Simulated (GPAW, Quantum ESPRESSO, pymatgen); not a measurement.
# MgB2: a ladder of relaxations against experiment

A determination of MgB2 (J. Appl. Chem. USSR, engl. trans. 44 970 1971; from the Crystallography Open Database) has the symmetry P6/mmm by its coordinates and, in the standard setting, a = 3.0850 Å, c = 3.5230 Å; the temperature isn't stated. No second independent entry passed a screen for date, conditions and known doubts. An edge of 3.085 Å at 300 K is reported in arxiv:1208.1684. The runs start from another database entry of the same phase, not among these (a = 3.0823 Å, c = 3.5146 Å). The calculations give a static lattice, without the thermal and zero-point expansion that the measured cell holds, so a cell somewhat smaller than measured can be the better one. The base settings aren't converged: a denser mesh moves the PBE edges by up to 0.17 %. How near does each level of theory come, and at what cost?

Method: plane-wave DFT, scalar-relativistic, without spin-orbit coupling; levels PBE, PBEsol, LDA, vdW-DF-cx, rVV10 and rev-vdW-DF2, program as each step says, in Quantum ESPRESSO 7.5.

## 1. Set-up

It takes space group P6/mmm (No. 191, hexagonal). The conventional cell has a = 3.082 Å, b = 3.082 Å, c = 3.515 Å, α = 90.00°, β = 90.00°, γ = 120.00°. Nearest to Mg lie 12 B at 2.50 Å. Nearest to B lie 3 B at 1.78 Å and 6 Mg at 2.50 Å. Farther neighbours are not listed.

As a file:

```cif
data_structure
_symmetry_space_group_name_H-M 'P 1'
_symmetry_Int_Tables_number 1
_cell_length_a 3.0823
_cell_length_b 3.0823
_cell_length_c 3.5146
_cell_angle_alpha 90.000
_cell_angle_beta 90.000
_cell_angle_gamma 120.000
_cell_volume 28.92
loop_
_atom_site_label
_atom_site_type_symbol
_atom_site_fract_x
_atom_site_fract_y
_atom_site_fract_z
_atom_site_occupancy
Mg1 Mg 0.00000 0.00000 0.00000 1
B2 B 0.33333 0.66667 0.50000 1
B3 B 0.66667 0.33333 0.50000 1
```

## 2. PBE, the base run (Quantum ESPRESSO, GBRV 1.5 ultrasoft)

The work starts with PBE at the base settings of this series. The cutoff is 544 eV.

pw.in reads:

```
&control
  calculation = 'vc-relax'
  pseudo_dir = './'
  outdir = './tmp'
  disk_io = 'none'
  tstress = .true.
  tprnfor = .true.
  forc_conv_thr = 3.89e-04
  etot_conv_thr = 1.0e-4
  nstep = 60
/
&system
  ibrav = 0
  nat = 3
  ntyp = 2
  ecutwfc = 40
  ecutrho = 240
  occupations = 'smearing'
  smearing = 'fd'
  degauss = 0.00367
/
&electrons
  conv_thr = 1.5e-08
  mixing_beta = 0.4
  electron_maxstep = 120
/
&ions
/
&cell
  press_conv_thr = 0.15
/
ATOMIC_SPECIES
  Mg 24.305 mg_pbe_v1.4.uspp.F.UPF
  B 10.810 b_pbe_v1.4.uspp.F.UPF
CELL_PARAMETERS angstrom
  3.08230000 0.00000000 0.00000000
  -1.54115000 2.66935010 0.00000000
  0.00000000 0.00000000 3.51461000
ATOMIC_POSITIONS crystal
  Mg 0.00000000 0.00000000 0.00000000
  B 0.33333333 0.66666667 0.50000000
  B 0.66666667 0.33333333 0.50000000
K_POINTS automatic
  12 12 9 0 0 0
```

The run is started by

```console
> OMP_NUM_THREADS=1 mpirun -n 4 pw.x -nk 4 -in pw.in > pw.x.log
```

The log of the run:

```text
Program PWSCF v.7.5 starts

     This program is part of the open-source Quantum ESPRESSO suite
     for quantum simulation of materials; please cite
         "P. Giannozzi et al., J. Phys.:Condens. Matter 21 395502 (2009);
         "P. Giannozzi et al., J. Phys.:Condens. Matter 29 465901 (2017);
         "P. Giannozzi et al., J. Chem. Phys. 152 154105 (2020);
          URL
     in publications or presentations arising from this work. More details at

     Parallel version (MPI & OpenMP), running on       4 processor cores
     Number of MPI processes:                 4
     Threads/MPI process:                     1

     MPI processes distributed on     1 nodes
     6102 MiB available memory on the printing compute node when the environment starts

     Current dimensions of program PWSCF are:
     Max number of different atomic species (ntypx) = 10
     Max number of k-points (npk) =  40000
     Max angular momentum in pseudopotentials (lmaxx) =  4
     Message from routine setup:
     using ibrav=0 with symmetry is DISCOURAGED, use correct ibrav instead

     K-points division:     npool     =       4
     Subspace diagonalization in iterative solution of the eigenvalue problem:
     a serial algorithm will be used

     G-vector sticks info
     --------------------
     sticks:   dense  smooth     PW     G-vecs:    dense   smooth      PW
     Sum         559     379    121                12279     6657    1191

     Using Slab Decomposition

     bravais-lattice index     =            0
     lattice parameter (alat)  =       5.8247  a.u.
     unit-cell volume          =     195.1435 (a.u.)^3
     number of atoms/cell      =            3
     number of atomic types    =            2
     number of electrons       =        16.00
     number of Kohn-Sham states=           12
     kinetic-energy cutoff     =      40.0000  Ry
     charge density cutoff     =     240.0000  Ry
     scf convergence threshold =      1.5E-08
     mixing beta               =       0.4000
     number of iterations used =            8  plain     mixing
     energy convergence thresh.=      1.0E-04
     force convergence thresh. =      3.9E-04
     press convergence thresh. =      1.5E-01
     Exchange-correlation=  SLA  PW   PBX  PBC
                           (   1   4   3   4   0   0   0)
     nstep                     =           60

     celldm(1)=   5.824703  celldm(2)=   0.000000  celldm(3)=   0.000000
     celldm(4)=   0.000000  celldm(5)=   0.000000  celldm(6)=   0.000000

     crystal axes: (cart. coord. in units of alat)
               a(1) = (   1.000000   0.000000   0.000000 )
               a(2) = (  -0.500000   0.866025   0.000000 )
               a(3) = (   0.000000   0.000000   1.140256 )

     reciprocal axes: (cart. coord. in units 2 pi/alat)
               b(1) = (  1.000000  0.577350 -0.000000 )
               b(2) = (  0.000000  1.154701  0.000000 )
               b(3) = (  0.000000 -0.000000  0.876996 )

     PseudoPot. # 1 for Mg read from file:
     ./mg_pbe_v1.4.uspp.F.UPF
     Pseudo is Ultrasoft, Zval = 10.0
     Generated by new atomic code, or converted to UPF format
     Using radial grid of  821 points,  7 beta functions with:
                l(1) =   0
                l(2) =   0
                l(3) =   0
                l(4) =   1
                l(5) =   1
                l(6) =   2
                l(7) =   2
     Q(r) pseudized with  8 coefficients,  rinner =    1.200   1.200   1.200
                                                       1.200   1.200

     PseudoPot. # 2 for B  read from file:
     ./b_pbe_v1.4.uspp.F.UPF
     Pseudo is Ultrasoft + core correction, Zval =  3.0
     Generated by new atomic code, or converted to UPF format
     Using radial grid of  781 points,  4 beta functions with:
                l(1) =   0
                l(2) =   0
                l(3) =   1
[...]
Q(r) pseudized with  8 coefficients,  rinner =    1.100   1.100   1.100

     atomic species   valence    mass     pseudopotential
     Mg               10.00    24.30500     Mg( 1.00)
     B                 3.00    10.81000     B ( 1.00)

     24 Sym. Ops., with inversion, found

   Cartesian axes

     site n.     atom                  positions (alat units)
         1        Mg     tau(   1) = (   0.0000000   0.0000000   0.0000000  )
         2        B      tau(   2) = (  -0.0000000   0.5773503   0.5701278  )
         3        B      tau(   3) = (   0.5000000   0.2886751   0.5701278  )

     number of k points=    95  Fermi-Dirac smearing, width (Ry)=  0.0037
     [... k-point list left out ...]

     Dense  grid:    12279 G-vectors     FFT dimensions: (  30,  30,  36)

     Smooth grid:     6657 G-vectors     FFT dimensions: (  24,  24,  27)

     Estimated max dynamical RAM per process >      28.93 MB

     Estimated total dynamical RAM >     106.74 MB

     Initial potential from superposition of free atoms

     starting charge      15.6992, renormalised to      16.0000
     Starting wfcs are   13 randomized atomic wfcs

     total cpu time spent up to now is        0.8 secs

     per-process dynamical memory:    22.6 Mb

     Self-consistent Calculation

     iteration #  1     ecut=    40.00 Ry     beta= 0.40
     Davidson diagonalization with overlap
[...]
number of electrons       =        16.00
     number of Kohn-Sham states=           12
     kinetic-energy cutoff     =      40.0000  Ry
     charge density cutoff     =     240.0000  Ry
     scf convergence threshold =      1.5E-10
     mixing beta               =       0.4000
     number of iterations used =            8  plain     mixing
     press convergence thresh. =      1.5E-01
     Exchange-correlation=  SLA  PW   PBX  PBC
                           (   1   4   3   4   0   0   0)

     celldm(1)=   5.824703  celldm(2)=   0.000000  celldm(3)=   0.000000
     celldm(4)=   0.000000  celldm(5)=   0.000000  celldm(6)=   0.000000

     crystal axes: (cart. coord. in units of alat)
               a(1) = (   0.998027  -0.000000  -0.000000 )
               a(2) = (  -0.499014   0.864317  -0.000000 )
               a(3) = (   0.000000   0.000000   1.140718 )

     reciprocal axes: (cart. coord. in units 2 pi/alat)
               b(1) = (  1.001977  0.578492 -0.000000 )
               b(2) = (  0.000000  1.156983 -0.000000 )
               b(3) = (  0.000000  0.000000  0.876641 )

     PseudoPot. # 1 for Mg read from file:
     ./mg_pbe_v1.4.uspp.F.UPF
     Pseudo is Ultrasoft, Zval = 10.0
     Generated by new atomic code, or converted to UPF format
     Using radial grid of  821 points,  7 beta functions with:
[...]
l(7) =   2
     Q(r) pseudized with  8 coefficients,  rinner =    1.200   1.200   1.200
                                                       1.200   1.200

     PseudoPot. # 2 for B  read from file:
     ./b_pbe_v1.4.uspp.F.UPF
     Pseudo is Ultrasoft + core correction, Zval =  3.0
     Generated by new atomic code, or converted to UPF format
     Using radial grid of  781 points,  4 beta functions with:
                l(1) =   0
                l(2) =   0
                l(3) =   1
                l(4) =   1
     Q(r) pseudized with  8 coefficients,  rinner =    1.100   1.100   1.100

     atomic species   valence    mass     pseudopotential
     Mg               10.00    24.30500     Mg( 1.00)
     B                 3.00    10.81000     B ( 1.00)

     24 Sym. Ops., with inversion, found

   Cartesian axes

     site n.     atom                  positions (alat units)
         1        Mg     tau(   1) = (   0.0000000   0.0000000  -0.0000000  )
         2        B      tau(   2) = (  -0.0000000   0.5762112   0.5703590  )
         3        B      tau(   3) = (   0.4990135   0.2881056   0.5703590  )

     number of k points=    95  Fermi-Dirac smearing, width (Ry)=  0.0037
     [... k-point list left out ...]

     Dense  grid:    12255 G-vectors     FFT dimensions: (  30,  30,  36)

     Smooth grid:     6645 G-vectors     FFT dimensions: (  24,  24,  27)

     Estimated max dynamical RAM per process >      29.07 MB

     Estimated total dynamical RAM >     107.32 MB

     Initial potential from superposition of free atoms

     starting charge      15.6992, renormalised to      16.0000
     Starting wfcs are   13 randomized atomic wfcs

[...]
per-process dynamical memory:    34.5 Mb

     Self-consistent Calculation

[...]
total energy              =    -138.13936545 Ry
[...]
iteration #  7     ecut=    40.00 Ry     beta= 0.40
     Davidson diagonalization with overlap
     ethr =  1.07E-07,  avg # of iterations =  2.0

     total cpu time spent up to now is       14.8 secs

     total energy              =    -138.13936929 Ry
     estimated scf accuracy    <       0.00000465 Ry

     iteration #  8     ecut=    40.00 Ry     beta= 0.40
     Davidson diagonalization with overlap
     ethr =  2.90E-08,  avg # of iterations =  2.0

     total cpu time spent up to now is       15.2 secs

     total energy              =    -138.13937056 Ry
     estimated scf accuracy    <       0.00000040 Ry

     iteration #  9     ecut=    40.00 Ry     beta= 0.40
     Davidson diagonalization with overlap
     ethr =  2.51E-09,  avg # of iterations =  1.0

     total cpu time spent up to now is       15.5 secs

     total energy              =    -138.13937044 Ry
     estimated scf accuracy    <       0.00000022 Ry

     iteration # 10     ecut=    40.00 Ry     beta= 0.40
     Davidson diagonalization with overlap
     ethr =  1.35E-09,  avg # of iterations =  2.0

     total cpu time spent up to now is       15.8 secs

     total energy              =    -138.13937049 Ry
     estimated scf accuracy    <       0.00000001 Ry

     iteration # 11     ecut=    40.00 Ry     beta= 0.40
     Davidson diagonalization with overlap
     ethr =  7.04E-11,  avg # of iterations =  2.0

     total cpu time spent up to now is       16.2 secs

     End of self-consistent calculation
     [... eigenvalues left out ...]
     the Fermi energy is     9.0636 ev

!    total energy              =    -138.13937050 Ry
     estimated scf accuracy    <          3.6E-12 Ry
     smearing contrib. (-TS)   =      -0.00031487 Ry
     internal energy E=F+TS    =    -138.13905563 Ry

     The total energy is F=E-TS. E is the sum of the following terms:
     one-electron contribution =     -88.46737102 Ry
     hartree contribution      =      47.32744544 Ry
     xc contribution           =     -22.95425029 Ry
     ewald contribution        =     -74.04487976 Ry

     convergence has been achieved in  11 iterations

     Forces acting on atoms (cartesian axes, Ry/au):

     atom    1 type  1   force =     0.00000000    0.00000000   -0.00000000
     atom    2 type  2   force =     0.00000000    0.00000000   -0.00000000
     atom    3 type  2   force =    -0.00000000   -0.00000000    0.00000000

     Total force =     0.000000     Total SCF correction =     0.000000

     Computing stress (Cartesian axis) and pressure

          total   stress  (Ry/bohr**3)                   (kbar)     P=        0.03
   0.00000007  -0.00000000   0.00000000            0.01       -0.00        0.00
  -0.00000000   0.00000007   0.00000000           -0.00        0.01        0.00
  -0.00000000   0.00000000   0.00000055           -0.00        0.00        0.08

     Message from routine punch:
     Nothing written, as per user request (disk_io='none')

     [... timings left out ...]
=------------------------------------------------------------------------------=
   JOB DONE.
=------------------------------------------------------------------------------=
```

The job ended after 17 s (4 MPI ranks of Arm Neoverse V1, shared host; peak memory 0.27 GiB; 67 s of CPU time).

The steps of the relaxation:

```tsv
step	energy less that of the first step (eV)	largest force (eV/Å)	volume (Å³)
1	0.0000	0.0000	28.92
2	-0.0003	0.0000	28.83
3	-0.0003	0.0000	28.82
4	-0.0003	0.0000	28.81
5	-0.0003	0.0000	28.81
6	-0.0003	0.0000	28.81
```

```tsv
conventional cell, symmetrised	before	after	change
a (Å)	3.082	3.076	-0.2 %
b (Å)	3.082	3.076	-0.2 %
c (Å)	3.515	3.516	+0.0 %
volume (Å³/atom)	9.64	9.60	-0.4 %
```

Final coordinates:

```
CELL_PARAMETERS angstrom
3.07622 0.00000 0.00000
-1.53811 2.66408 0.00000
0.00000 0.00000 3.51603
ATOMIC_POSITIONS crystal
Mg 0.00000 0.00000 0.00000
B 0.33333 0.66667 0.50000
B 0.66667 0.33333 0.50000
```

Quantum ESPRESSO ends a cell relaxation with one calculation on a basis chosen anew, whose energy isn't comparable with those of the walk. The program keeps the symmetry of the start, so no distortion to lower symmetry was tested.

Conventional cell: a = 3.0762 Å (-0.28 %), c = 3.5160 Å (-0.20 %); volume 9.605 Å³ an atom.

PBE: volume error -0.8 %.

## 3. PBEsol

PBEsol weakens the gradient correction of PBE to suit densely packed solids, so it should fall between LDA and PBE.

pw.in, as its differences from that of step 2:

```diff
@@ -32,4 +32,4 @@
 ATOMIC_SPECIES
-  Mg 24.305 mg_pbe_v1.4.uspp.F.UPF
-  B 10.810 b_pbe_v1.4.uspp.F.UPF
+  Mg 24.305 mg_pbesol_v1.4.uspp.F.UPF
+  B 10.810 b_pbesol_v1.4.uspp.F.UPF
 CELL_PARAMETERS angstrom
```

The log of the run:

```text
[banner, memory and clock lines left out]
Program PWSCF v.7.5 starts

          URL

     Message from routine setup:
     using ibrav=0 with symmetry is DISCOURAGED, use correct ibrav instead

     G-vector sticks info

     bravais-lattice index     =            0
     lattice parameter (alat)  =       5.8247  a.u.
     unit-cell volume          =     195.1435 (a.u.)^3
     number of atoms/cell      =            3
[...]
0.00000000   0.00000000  -0.00000013            0.00        0.00       -0.02

     Message from routine punch:
     Nothing written, as per user request (disk_io='none')

     [... timings left out ...]
Note: The following floating-point exceptions are signalling: IEEE_UNDERFLOW_FLAG
Note: The following floating-point exceptions are signalling: IEEE_UNDERFLOW_FLAG
Note: The following floating-point exceptions are signalling: IEEE_UNDERFLOW_FLAG
Note: The following floating-point exceptions are signalling: IEEE_UNDERFLOW_FLAG
[key lines of the parts left out:]
!    total energy              =    -137.86147399 Ry
the Fermi energy is     9.1591 ev
convergence has been achieved in  12 iterations
```

Wall time 19 s (4 MPI ranks); peak memory 0.27 GiB.

Conventional cell: a = 3.0671 Å (-0.58 %), c = 3.4893 Å (-0.96 %); volume 9.476 Å³ an atom.

PBEsol: volume error -2.1 %, against -0.8 % for PBE; the edges move by 0.76 % at most.

## 4. LDA

The local density approximation comes next; it usually gives cells that are too small.

pw.in, as its differences from that of step 3:

```diff
@@ -32,4 +32,4 @@
 ATOMIC_SPECIES
-  Mg 24.305 mg_pbesol_v1.4.uspp.F.UPF
-  B 10.810 b_pbesol_v1.4.uspp.F.UPF
+  Mg 24.305 mg_lda_v1.4.uspp.F.UPF
+  B 10.810 b_lda_v1.4.uspp.F.UPF
 CELL_PARAMETERS angstrom
```

The log of the run:

```text
[banner, memory and clock lines left out]
Program PWSCF v.7.5 starts

          URL

     Message from routine setup:
     using ibrav=0 with symmetry is DISCOURAGED, use correct ibrav instead

     G-vector sticks info

     bravais-lattice index     =            0
     lattice parameter (alat)  =       5.8247  a.u.
     unit-cell volume          =     195.1435 (a.u.)^3
     number of atoms/cell      =            3
[...]
Computing stress (Cartesian axis) and pressure

          total   stress  (Ry/bohr**3)                   (kbar)     P=        0.02
[...]
-0.00000000   0.00000011   0.00000000           -0.00        0.02        0.00
   0.00000000  -0.00000000   0.00000026            0.00       -0.00        0.04

     Message from routine punch:
     Nothing written, as per user request (disk_io='none')

     [... timings left out ...]
Note: The following floating-point exceptions are signalling: IEEE_UNDERFLOW_FLAG
[key lines of the parts left out:]
!    total energy              =    -137.86198757 Ry
the Fermi energy is     9.3093 ev
convergence has been achieved in  11 iterations
```

Wall time 20 s (4 MPI ranks); peak memory 0.26 GiB; 78 s of CPU time.

Conventional cell: a = 3.0415 Å (-1.41 %), c = 3.4475 Å (-2.14 %); volume 9.206 Å³ an atom.

LDA: volume error -4.9 %, against -0.8 % for PBE; the edges move by 1.95 % at most.

## 5. vdW-DF-cx

vdW-DF-cx is a nonlocal functional that holds dispersion in the density itself; it runs on the PBE potentials.

pw.in, as its differences from that of step 4:

```diff
@@ -20,2 +20,3 @@
   degauss = 0.00367
+  input_dft = 'vdw-df-cx'
 /
@@ -32,4 +33,4 @@
 ATOMIC_SPECIES
-  Mg 24.305 mg_lda_v1.4.uspp.F.UPF
-  B 10.810 b_lda_v1.4.uspp.F.UPF
+  Mg 24.305 mg_pbe_v1.4.uspp.F.UPF
+  B 10.810 b_pbe_v1.4.uspp.F.UPF
 CELL_PARAMETERS angstrom
```

The log of the run:

```text
[banner, memory and clock lines left out]
Program PWSCF v.7.5 starts

          URL

     IMPORTANT: XC functional enforced from input :
     Exchange-correlation= VDW-DF-CX
                           (   1   4  27   0   1   0   0)
     Any further DFT definition will be discarded
     Please, verify this is what you really want

     Message from routine setup:
     using ibrav=0 with symmetry is DISCOURAGED, use correct ibrav instead

[...]
0.00000000   0.00000000  -0.00000022            0.00        0.00       -0.03

     Message from routine punch:
     Nothing written, as per user request (disk_io='none')

     [... timings left out ...]
Note: The following floating-point exceptions are signalling: IEEE_UNDERFLOW_FLAG
Note: The following floating-point exceptions are signalling: IEEE_UNDERFLOW_FLAG
Note: The following floating-point exceptions are signalling: IEEE_UNDERFLOW_FLAG
Note: The following floating-point exceptions are signalling: IEEE_UNDERFLOW_FLAG
[key lines of the parts left out:]
!    total energy              =    -137.99422680 Ry
the Fermi energy is     9.1336 ev
convergence has been achieved in  12 iterations
```

Elapsed: 39 s, on 4 MPI ranks; peak memory 0.34 GiB.

Conventional cell: a = 3.0716 Å (-0.43 %), c = 3.4995 Å (-0.67 %); volume 9.531 Å³ an atom.

vdW-DF-cx: volume error -1.5 %, against -0.8 % for PBE; the edges move by 0.47 % at most.

(Part 1 of 2 ends here.)

[Logs are printed without paths, hosts, clocks, repeated set-up lines and the standing remarks that a program may print on its own settings, such as how far it seeks lower states.]

[Hosts, paths, dates, database ids (printed as entryN), source tags and the programs' standing remarks are cut or masked in the printed files.]

[Quantum ESPRESSO's closing line is left out.]
